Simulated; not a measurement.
# Settings and their price: amorphous ZrO2 (384 atoms)

Density of this cell: 5.39 g/cm³. The cell holds 384 atoms: 128 Zr and 256 O. Cell: a = 16.941 Å, b = 16.941 Å, c = 16.941 Å, α = 90.0°, β = 90.0°, γ = 90.0°. 384 atoms (128 Zr, 256 O) placed at random at 5.13 g/cm³, melted at 5000 K for 10 ps at fixed volume with the Morse and Coulomb pair potential with partial charges (Pedone, Malavasi, Menziani, Cormack and Segre, J. Phys. Chem. B 110, 11780 (2006)). Quenched from 1800 K to 300 K at 500 K/ps and fixed volume, held 10 ps at zero pressure.

Geometry: as built.

Reference run: Kohn-Sham DFT, PBE, PAW (set soft_1), plane waves, cutoff 420 eV, k-mesh 2×2×2, fixed occupations.

* r.m.s. force component: 0.6103 eV/Å
* pressure: -0.2368 GPa
* gap (highest filled to lowest empty level): 2.317 eV
* SCF cycles: 14
* time: 50 s on 1 × NVIDIA GB200 with 32 threads of Arm Neoverse V2, shared host

**Question.** The cell is repeated and solved at Γ. How do error, time and memory go?
- plane waves, 384 atoms (1×1×1)
- support functions, 384 atoms (1×1×1)
- support functions, 3072 atoms (2×2×2)
- truncated density matrix, 3072 atoms (2×2×2)

Differences are against the typed cell on a 2×2×2 mesh, which samples like Γ on 3072 atoms (r.m.s. force component 0.610 eV/Å, gap 2.32 eV). Every repeated cell is solved at Γ, and forces are averaged over the copies of each atom. Hardware: 1 × NVIDIA GB200 with 32 threads of Arm Neoverse V2, shared host.

| atoms | repeats | basis | Δ force, r.m.s. (meV/Å) | Δ energy (meV/atom) | less plane waves of the same size (meV/atom) | gap (eV) | spread among copies (meV/Å) | SCF cycles | time | host memory (GiB) | planned on the GPU (GiB) |
| --- | --- | --- | --- | --- | --- | --- | --- | --- | --- | --- | --- |
| 384 | 1×1×1 | plane waves | 0.58 | 0.015 | - | 2.32 | - | 14 | 4.7 s | 1.6 | 21 |
| 384 | 1×1×1 | support functions | 0.84 | -3.00 | -3.0 | 2.32 | - | 15 | 11 s | 1.5 | 10 |
| 3072 | 2×2×2 | support functions | 0.557 | -3.03 | - | 2.32 | 0.009 | 22 | 4.1 min | 7.8 | 64 |
| 3072 | 2×2×2 | truncated density matrix | 0.537 | -3.02 | - | - | 0.004 | 22 | 1.8 min | 12 | 75 |

With support functions, the time grows as the 1.5 power of the atom count between the two largest sizes, 384 and 3072 atoms (15 and 22 SCF cycles). The smaller run is short enough for fixed overheads to flatten this slope. At 3072 atoms truncation (run in mixed precision) changes the energy by +0.0045 meV/atom and takes 0.44 times the time of the full density matrix. At equal size the support functions lie 3.0 meV/atom below plane waves, likely because their grid holds more waves than 420 eV; no run tests this. At the largest size the support functions' forces differ from the reference by 0.091 % of the r.m.s. force, where they sample the same k-points. In some support-function runs the search for missed states was left out or partial.

[Hosts, paths, dates, database ids (printed as entryN), source tags and the programs' standing remarks are cut or masked in the printed files.]
